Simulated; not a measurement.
## AlN (F-43m): heat capacity C_V against temperature, fitted and tested on a withheld row

System: AlN (F-43m), 1 Al and 1 N in the cell. Cell as run: a = 3.070, b = 3.070, c = 3.070 Å, angles 60.0, 60.0, 60.0°, 2 atoms. From the study “AlN (F-43m): phonons and vibrational spectra”.

Method: DFT LDA, scalar-relativistic, plane waves, PAW; PAW set soft_1. Settings shared by all rows: cutoff 420 eV, 8×8×8 k-mesh, 4×4×4 q-mesh, fixed occupations, PAW set soft 1. The program's warnings: phonon interpolation lacks quadrupole term. Without the field, the optical modes at Γ form one degenerate level at 665 cm⁻¹. With the macroscopic field of the longitudinal modes the top of the zone-centre spectrum lies at 902 cm⁻¹, against 665 cm⁻¹ without it. These are harmonic frequencies at zero temperature: anharmonic shifts, linewidths and thermal expansion are left out.

Harmonic thermodynamic functions per atom, from the density of states. Interpolated from a 4×4×4 q mesh.

The table, with one value held back:

| temperature (K) | heat capacity C_V (J/mol-atom/K) |
| --- | --- |
| 0 | 0.00 |
| 50 | 0.43 |
| 100 | 2.89 |
| 200 | 9.65 |
| 300 | 15.03 |
| 400 | 18.35 |
| 500 | 20.34 |
| 600 | 21.58 |
| 700 | 22.40 |
| 800 | ? |
| 900 | 23.35 |
| 1000 | 23.64 |

Choose a law, fit it, and give the withheld heat capacity C_V (temperature = 800 K).

**Law.** At high temperature the harmonic heat capacity approaches 3R as C_V = 3R (1 − Θ²/20T²), a straight line in 1/T², with Θ the second-moment Debye temperature. Only rows above 0.85 × 3R are used. In symbols, C_V = c0 + c1 (10⁴/T²), with heat capacity C_V in J/mol-atom/K.

**Fit.** Least squares on 4 rows: the means are 0.017633 for 10⁴/T² and 22.7425 for the value; the sums about the means are Sxx = 1.9684e-4 and Sxy = -0.0228065. So c1 = Sxy/Sxx = -115.865 and c0 = 22.7425 − c1 × 0.017633 = 24.7855.

| temperature (K) | 10⁴/T² | computed | fit | computed − fit |
| --- | --- | --- | --- | --- |
| 600 | 0.027778 | 21.58 | 21.567 | 0.013 |
| 700 | 0.020408 | 22.40 | 22.421 | -0.021 |
| 900 | 0.012346 | 23.35 | 23.355 | -0.005 |
| 1000 | 0.01 | 23.64 | 23.627 | 0.013 |

The intercept, 24.79, stands against 3R = 24.94 J/(mol K). From the slope, Θ = √(−20 × 10⁴ c1 / c0) = 967 K. The 1/T⁴ term that the line leaves out flattens the slope, so this Θ is somewhat low.

**Prediction.** At temperature = 800 K, 10⁴/T² = 0.015625, so the law predicts 22.975 J/mol-atom/K. The computed value is 22.95 J/mol-atom/K, 0.025 below the prediction (0.1 % of it). The row lies between fitted rows, so this is an interpolation. The miss is 1.8 times the rms residual of the fit, 0.014.

Run time: 9.8 s on 4 threads of AMD EPYC 9R14 (Zen 4), shared host (DFPT phonons, LDA, AlN, 2 atoms, k-mesh 8×8×8, cutoff 420 eV, q-mesh 4×4×4).

[Hosts, paths, dates, database ids (printed as entryN), source tags and the programs' standing remarks are cut or masked in the printed files.]
